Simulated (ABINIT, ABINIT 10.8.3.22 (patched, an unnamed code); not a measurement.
**InP (F-43m): bands and cutoff in G0W0 with ABINIT**

What does each rung of G0W0 on InP (F-43m) cost, and what does it buy?

Main program and level: ABINIT 10.8.3.22 (patched build); PBE and many-body steps on it, plane waves.

The database entry behind the starting cell differs from later determinations by our own check (0.1 to 0.3 % short, probably kX units), so it need not match the best structure at ambient conditions.

## Step 1: The starting structure

The structure is cubic, space group F-43m (No. 216). The conventional cell has a = 5.861 Å, b = 5.861 Å, c = 5.861 Å, α = 90.00°, β = 90.00°, γ = 90.00°. Nearest to In lie 4 P at 2.54 Å. Nearest to P lie 4 In at 2.54 Å. Farther neighbours are not listed.

The cell and positions come from the Crystallography Open Database and are kept as given unless a step says otherwise.

## Step 2: Empty states on the mesh, 4×4×4 mesh, 98 bands

This step: ABINIT 10.8.3.22 (patched build); DFT, PBE, plane waves, norm-conserving pseudopotentials.

The sums over transitions need many empty states on a uniform mesh; this step solves for them.

The input, run.abi:

```
acell 3*1.0 Angstrom
rprim 
  -0.000000000000 2.930500000000 2.930500000000
  2.930500000000 -0.000000000000 2.930500000000
  2.930500000000 2.930500000000 -0.000000000000
ntypat 2
znucl 49 15
natom 2
typat 1 2
xred 
  0.000000000000 0.000000000000 0.000000000000
  0.250000000000 0.250000000000 0.250000000000
pp_dirpath "pseudos"
pseudos "In.upf, P.upf"
ecut 31
ngkpt 4 4 4
nshiftk 1
shiftk 0 0 0
kptopt 1
chksymbreak 0
iscf -2
irdden 1
istwfk *1
nband 98
nbdbuf 8
tolwfr 1e-09
nstep 60
prtvol 0
indata_prefix "in"
outdata_prefix "out"
tmpdata_prefix "tmp"
```

Run with:

```sh
$ abinit run.abi > log
```

Numbers of over 12 decimals in the logs are rounded to 6 here.

What it wrote:

```text
.Version 10.8.3.22 of ABINIT. v10.8.2 released Aug 2026.

 Symmetries : space group F-4 3 m (#216); Bravais cF (face-center cubic)
[... echo of the input left out ...]
== DATASET  1 ==================================================================
-   mpi_nproc: 1, omp_nthreads: -1 (-1 if OMP is not activated)

--- !DatasetInfo
iteration_state: {dtset: 1, }
dimensions: {natom: 2, nkpt: 8, mband: 98, nsppol: 1, nspinor: 1, nspden: 1, mpw: 2826, }
cutoff_energies: {ecut:  31.0, pawecutdg:  -1.0, }
[...]
2.73536    2.73536    2.74328    2.75533    2.75533    2.75533    2.81355    2.81355
   2.83581    2.83581    2.83581    2.98832    2.98898    2.98964    2.99969    3.00005
   3.00195    3.00427
 prteigrs : prtvol=0 or 1, do not print more k-points.

== END DATASET(S) ==============================================================
================================================================================

 -outvars: echo values of variables after computation  --------
            nband          98
             nkpt           8
          spgroup         216
 [... the other variables as echoed above ...]

 Calculation completed.
```

Elapsed: 60 s, on 1 MPI rank of Arm Neoverse V1, shared host; peak memory 0.09 GiB.

This step gave:

| Property | Result |
| --- | --- |
| gap | 0.7094 eV |
| k of the valence top | 0, 0, 0 |
| k of the conduction bottom | 0, 0, 0 |
| least direct gap | 0.7094 eV |
| k points computed | 8 |
| lowest point of the top converged band, above the valence top | 68.9618 eV |

On this mesh the gap is 0.709 eV.

The density comes from a self-consistent run that is not shown.

## Step 3: Screening, 4×4×4 mesh, 19 bands, screening to 62.6 eV

The RPA dielectric matrix is built and inverted for each q.

This step: RPA screening on PBE, plane waves, norm-conserving pseudopotentials.

Changes to run.abi since step 2:

```diff
@@ -20,10 +20,11 @@
 chksymbreak 0
-iscf -2
-irdden 1
 istwfk *1
-nband 98
-nbdbuf 8
-tolwfr 1e-09
-nstep 60
-prtvol 0
+occopt 1
+irdwfk 1
+optdriver 3
+nband 19
+ecuteps 2.3
+inclvkb 2
+awtr 1
+symchi 1
 indata_prefix "in"
```

Run with:

```sh
$ abinit run.abi > log
```

What it wrote:

```text
.Version 10.8.3.22 of ABINIT. v10.8.2 released Aug 2026.

 Symmetries : space group F-4 3 m (#216); Bravais cF (face-center cubic)
[... echo of the input left out ...]
== DATASET  1 ==================================================================
-   mpi_nproc: 1, omp_nthreads: -1 (-1 if OMP is not activated)

--- !DatasetInfo
iteration_state: {dtset: 1, }
dimensions: {natom: 2, nkpt: 8, mband: 19, nsppol: 1, nspinor: 1, nspden: 1, mpw: 2826, }
cutoff_energies: {ecut:  31.0, pawecutdg:  -1.0, }
electrons: {nelect:   1.80000000E+01, charge:   0.00000000E+00, occopt:   1.00000000E+00, tsmear:   1.00000000E-02, }

 SCREENING: Calculation of the susceptibility and dielectric matrices

 Based on a program developped by R.W. Godby, V. Olevano, G. Onida, and L. Reining.
 Incorporated in ABINIT by V. Olevano, G.-M. Rignanese, and M. Torrent.
.Using double precision arithmetic ; gwpc =  8

[... cell and pseudopotentials left out ...]
--------------------------------------------------------------------------------

 ==== K-mesh for the wavefunctions ====
 Number of points in the irreducible wedge :     8
[... list of points left out ...]
 Together with 24 symmetry operations and time-reversal symmetry
 yields    64 points in the full Brillouin Zone.

 ==== Q-mesh for the screening function ====
 Number of points in the irreducible wedge :     8
[... list of points left out ...]
 Together with 24 symmetry operations and time-reversal symmetry
 yields    64 points in the full Brillouin Zone.

 setmesh: FFT mesh size selected  =    25x   25x   25
          total number of points  =        15625

 vcoul_init : cutoff-mode = AUXILIARY_FUNCTION
 q-points for optical limit:   1
     1)      0.000010    0.000020    0.000030

- screening: taking advantage of time-reversal symmetry
- Maximum band index for partially occupied states nbvw = 9
- Remaining bands to be divided among processors   nbcw = 10
- Number of bands treated by each node ~10

 Number of electrons calculated from density =   18.0000; Expected =   18.0000
 average of density, n =  0.052993
 r_s =    1.6516
 omega_plasma =   22.2058 [eV]

 calculating chi0 at frequencies [eV] :
  1    0.000000E+00    0.000000E+00
  2    0.000000E+00    2.220578E+01

--------------------------------------------------------------------------------
  q-point number  1        q = ( 0.000000, 0.000000, 0.000000) [r.l.u.]
--------------------------------------------------------------------------------
[... chi0 elements left out ...]
 For q-point:  0.000010 0.000020 0.000030
  dielectric constant =  42.8959
  dielectric constant without local fields =  45.4386

  Average fulfillment of the sum rule on Im[epsilon] for q-point    1 :     17.52  [%]
[... wings left out ...]
  q-point number  2        q = ( 0.250000, 0.000000, 0.000000) [r.l.u.]
--------------------------------------------------------------------------------
[... chi0 elements left out ...]
  Average fulfillment of the sum rule on Im[epsilon] for q-point    2 :     42.64  [%]

 [... 6 further q-points ...]
```

Run time: 5.7 s. Hardware: 1 MPI rank; peak memory 0.14 GiB.

Numbers from this step:

| Item | Value |
| --- | --- |
| ε∞ with local fields, on this mesh, along the program's q direction | 42.90 |
| the same without local fields | 45.44 |
| plasma frequency | 22.21 eV |
| plane waves in the screening matrix | 59 |

Local fields lower ε∞ by 6 %. On a Γ-centred mesh this coarse the value itself is usually too large, while a short band sum pulls it down.

## Step 4: 19 bands, 62.6 eV

The self-energy is evaluated for the states that the input lists, and the levels follow from it, in one-shot runs by the linearised quasiparticle equation.

This step: G0W0 on PBE, plane waves, norm-conserving pseudopotentials.

Changes to run.abi since step 3:

```diff
@@ -23,8 +23,15 @@
 irdwfk 1
-optdriver 3
+optdriver 4
 nband 19
+gwcalctyp 0
+ecutsigx 31
+symsigma 1
+nkptgw 1
+kptgw 
+  0.0000000000 0.0000000000 0.0000000000
+bdgw 
+  7 13
 ecuteps 2.3
-inclvkb 2
-awtr 1
-symchi 1
+irdscr 1
+ppmodel 1
 indata_prefix "in"
```

Run with:

```sh
$ abinit run.abi > log
```

What it wrote:

```text
.Version 10.8.3.22 of ABINIT. v10.8.2 released Aug 2026.

 Symmetries : space group F-4 3 m (#216); Bravais cF (face-center cubic)
[... echo of the input left out ...]
== DATASET  1 ==================================================================
-   mpi_nproc: 1, omp_nthreads: -1 (-1 if OMP is not activated)

--- !DatasetInfo
iteration_state: {dtset: 1, }
dimensions: {natom: 2, nkpt: 8, mband: 19, nsppol: 1, nspinor: 1, nspden: 1, mpw: 2826, }
cutoff_energies: {ecut:  31.0, pawecutdg:  -1.0, }
electrons: {nelect:   1.80000000E+01, charge:   0.00000000E+00, occopt:   1.00000000E+00, tsmear:   1.00000000E-02, }

 SIGMA: Calculation of the GW corrections

 Based on a program developped by R.W. Godby, V. Olevano, G. Onida, and L. Reining.
 Incorporated in ABINIT by V. Olevano, G.-M. Rignanese, and M. Torrent.
.Using double precision arithmetic ; gwpc =  8

[... cell and pseudopotentials left out ...]
--------------------------------------------------------------------------------

 ==== K-mesh for the wavefunctions ====
 Number of points in the irreducible wedge :     8
[... list of points left out ...]
 Together with 24 symmetry operations and time-reversal symmetry
 yields    64 points in the full Brillouin Zone.

 ==== Q-mesh for screening function ====
 Number of points in the irreducible wedge :     8
[... list of points left out ...]
 Together with 24 symmetry operations and time-reversal symmetry
 yields    64 points in the full Brillouin Zone.

 vcoul_init : cutoff-mode = AUXILIARY_FUNCTION
 q-points for optical limit:   1
     1)      0.000010    0.000020    0.000030
 setmesh: FFT mesh size selected  =    40x   40x   40
          total number of points  =        64000

 Number of electrons calculated from density =   18.0000; Expected =   18.0000
 average of density, n =  0.052993
 r_s =    1.6516
 omega_plasma =   22.2058 [eV]

 === KS Band Gaps ===
  >>>> For spin  1
   Minimum direct gap =   0.7094 [eV], located at k-point      :   0.0000  0.0000  0.0000
   Fundamental gap    =   0.7094 [eV], Top of valence bands at :   0.0000  0.0000  0.0000
                                       Bottom of conduction at :   0.0000  0.0000  0.0000
 SIGMA fundamental parameters:
 PLASMON POLE MODEL  1
 number of plane-waves for SigmaX                 2741
 number of plane-waves for SigmaC and W             59
 number of plane-waves for wavefunctions          2741
 number of bands                                    19
 number of independent spin polarizations            1
 number of spinorial components                      1
 number of k-points in IBZ                           8
 number of q-points in IBZ                           8
 number of symmetry operations                      24
 number of k-points in BZ                           64
 number of q-points in BZ                           64
 number of frequencies for dSigma/dE                 9
 frequency step for dSigma/dE [eV]                0.25
 number of omega for Sigma on real axis              0
 max omega for Sigma on real axis  [eV]           0.00
 zcut for avoiding poles [eV]                     0.10

 EPSILON^-1 parameters (SCR file):
 dimension of the eps^-1 matrix on file             59
 dimension of the eps^-1 matrix used                59
 number of plane-waves for wavefunctions          2741
 number of bands                                    19
 number of q-points in IBZ                           8
 number of frequencies                               2
 number of real frequencies                          1
 number of imag frequencies                          1

 matrix elements of self-energy operator (all in [eV])

 Perturbative Calculation

--- !SelfEnergy_ee
iteration_state: {dtset: 1, }
kpoint     : [   0.000,    0.000,    0.000, ]
spin       : 1
KS_gap     :    0.709
QP_gap     :    1.073
Delta_QP_KS:    0.363
data: !SigmaeeData |
     Band     E0 <VxcDFT>   SigX SigC(E0)      Z dSigC/dE  Sig(E)    E-E0       E
        7   4.474 -12.528 -14.199   2.396   0.779  -0.283 -11.963   0.565   5.039
        8   4.474 -12.528 -14.199   2.396   0.779  -0.283 -11.963   0.565   5.039
        9   4.474 -12.528 -14.199   2.396   0.779  -0.283 -11.963   0.565   5.039
       10   5.183 -11.291  -7.493  -2.629   0.795  -0.259 -10.363   0.928   6.111
       11   8.562 -10.216  -6.368  -2.743   0.802  -0.247  -9.329   0.887   9.448
       12   8.562 -10.216  -6.368  -2.743   0.802  -0.247  -9.329   0.887   9.448
       13   8.562 -10.216  -6.368  -2.743   0.802  -0.247  -9.329   0.887   9.448

== END DATASET(S) ==============================================================
================================================================================

 -outvars: echo values of variables after computation  --------
           etotal      0.0000000000E+00
            nband          19
             nkpt           8
          spgroup         216
 [... the other variables as echoed above ...]

 Calculation completed.
```

The job ended after 2.9 s (1 MPI rank; peak memory 0.17 GiB).

This step gave:

```yaml
g0w0_gap_on_the_points_computed: 1.072 eV
starting_gap_on_the_mesh: 0.7094 eV
k_of_the_valence_top: 0, 0, 0
k_of_the_conduction_bottom: 0, 0, 0
z_at_the_valence_top: 0.779
z_at_the_conduction_bottom: 0.795
least_direct_g0w0_gap_on_the_computed_points: 1.072 eV
```

The gap on the mesh goes from 0.71 eV to 1.07 eV, a correction of +0.36 eV.

## Step 5: Screening, 4×4×4 mesh, 42 bands, screening to 114.3 eV

This step: RPA screening on PBE, plane waves, norm-conserving pseudopotentials.

Changes to run.abi since step 4:

```diff
@@ -23,15 +23,8 @@
 irdwfk 1
-optdriver 4
-nband 19
-gwcalctyp 0
-ecutsigx 31
-symsigma 1
-nkptgw 1
-kptgw 
-  0.0000000000 0.0000000000 0.0000000000
-bdgw 
-  7 13
-ecuteps 2.3
-irdscr 1
-ppmodel 1
+optdriver 3
+nband 42
+ecuteps 4.2
+inclvkb 2
+awtr 1
+symchi 1
 indata_prefix "in"
```

Run with:

```sh
$ abinit run.abi > log
```

What it wrote:

```text
.Version 10.8.3.22 of ABINIT. v10.8.2 released Aug 2026.

 Symmetries : space group F-4 3 m (#216); Bravais cF (face-center cubic)
[... echo of the input left out ...]
== DATASET  1 ==================================================================
-   mpi_nproc: 1, omp_nthreads: -1 (-1 if OMP is not activated)

--- !DatasetInfo
iteration_state: {dtset: 1, }
dimensions: {natom: 2, nkpt: 8, mband: 42, nsppol: 1, nspinor: 1, nspden: 1, mpw: 2826, }
cutoff_energies: {ecut:  31.0, pawecutdg:  -1.0, }
electrons: {nelect:   1.80000000E+01, charge:   0.00000000E+00, occopt:   1.00000000E+00, tsmear:   1.00000000E-02, }

 SCREENING: Calculation of the susceptibility and dielectric matrices

 Based on a program developped by R.W. Godby, V. Olevano, G. Onida, and L. Reining.
 Incorporated in ABINIT by V. Olevano, G.-M. Rignanese, and M. Torrent.
.Using double precision arithmetic ; gwpc =  8

[... cell and pseudopotentials left out ...]
--------------------------------------------------------------------------------

 ==== K-mesh for the wavefunctions ====
 Number of points in the irreducible wedge :     8
[... list of points left out ...]
 Together with 24 symmetry operations and time-reversal symmetry
 yields    64 points in the full Brillouin Zone.

 ==== Q-mesh for the screening function ====
 Number of points in the irreducible wedge :     8
[... list of points left out ...]
 Together with 24 symmetry operations and time-reversal symmetry
 yields    64 points in the full Brillouin Zone.

 setmesh: FFT mesh size selected  =    27x   27x   27
          total number of points  =        19683

 vcoul_init : cutoff-mode = AUXILIARY_FUNCTION
 q-points for optical limit:   1
     1)      0.000010    0.000020    0.000030

- screening: taking advantage of time-reversal symmetry
- Maximum band index for partially occupied states nbvw = 9
- Remaining bands to be divided among processors   nbcw = 33
- Number of bands treated by each node ~33

 Number of electrons calculated from density =   18.0000; Expected =   18.0000
 average of density, n =  0.052993
 r_s =    1.6516
 omega_plasma =   22.2058 [eV]

 calculating chi0 at frequencies [eV] :
  1    0.000000E+00    0.000000E+00
  2    0.000000E+00    2.220578E+01

--------------------------------------------------------------------------------
  q-point number  1        q = ( 0.000000, 0.000000, 0.000000) [r.l.u.]
--------------------------------------------------------------------------------
[... chi0 elements left out ...]
 For q-point:  0.000010 0.000020 0.000030
  dielectric constant =  42.9793
  dielectric constant without local fields =  45.5240

  Average fulfillment of the sum rule on Im[epsilon] for q-point    1 :     46.16  [%]
[... wings left out ...]
  q-point number  2        q = ( 0.250000, 0.000000, 0.000000) [r.l.u.]
--------------------------------------------------------------------------------
[... chi0 elements left out ...]
  Average fulfillment of the sum rule on Im[epsilon] for q-point    2 :     67.30  [%]

 [... 6 further q-points ...]
```

Wall time 19 s (1 MPI rank); peak memory 0.18 GiB.

Numbers from this step:

* ε∞ with local fields, on this mesh, along the program's q direction: 42.98
* the same without local fields: 45.52
* plasma frequency: 22.21 eV
* plane waves in the screening matrix: 137

(Continued in part 2 of 2.)

[Paths, hosts, dates, memory and timing lines, banners, echoed tables and standing remarks are left out of the program output.]

[Logs are printed without paths, hosts, clocks, repeated set-up lines and the standing remarks that a program may print on its own settings, such as how far it seeks lower states.]

[Runs of the session that timed out or met a known fault of the program may be left out.]

[Hosts, paths, dates, database ids (printed as entryN), source tags and the programs' standing remarks are cut or masked in the printed files.]

[G0W0 gaps are taken among the corrected bands and points alone; a level outside them can change the order at an edge.]

[Where the unnamed code stands beside ABINIT at settings called matched, ABINIT's density can come from a denser mesh and the files from another edition; pairs whose starting gaps differed by over 0.03 eV were left out, so agreement reads better than it is.]
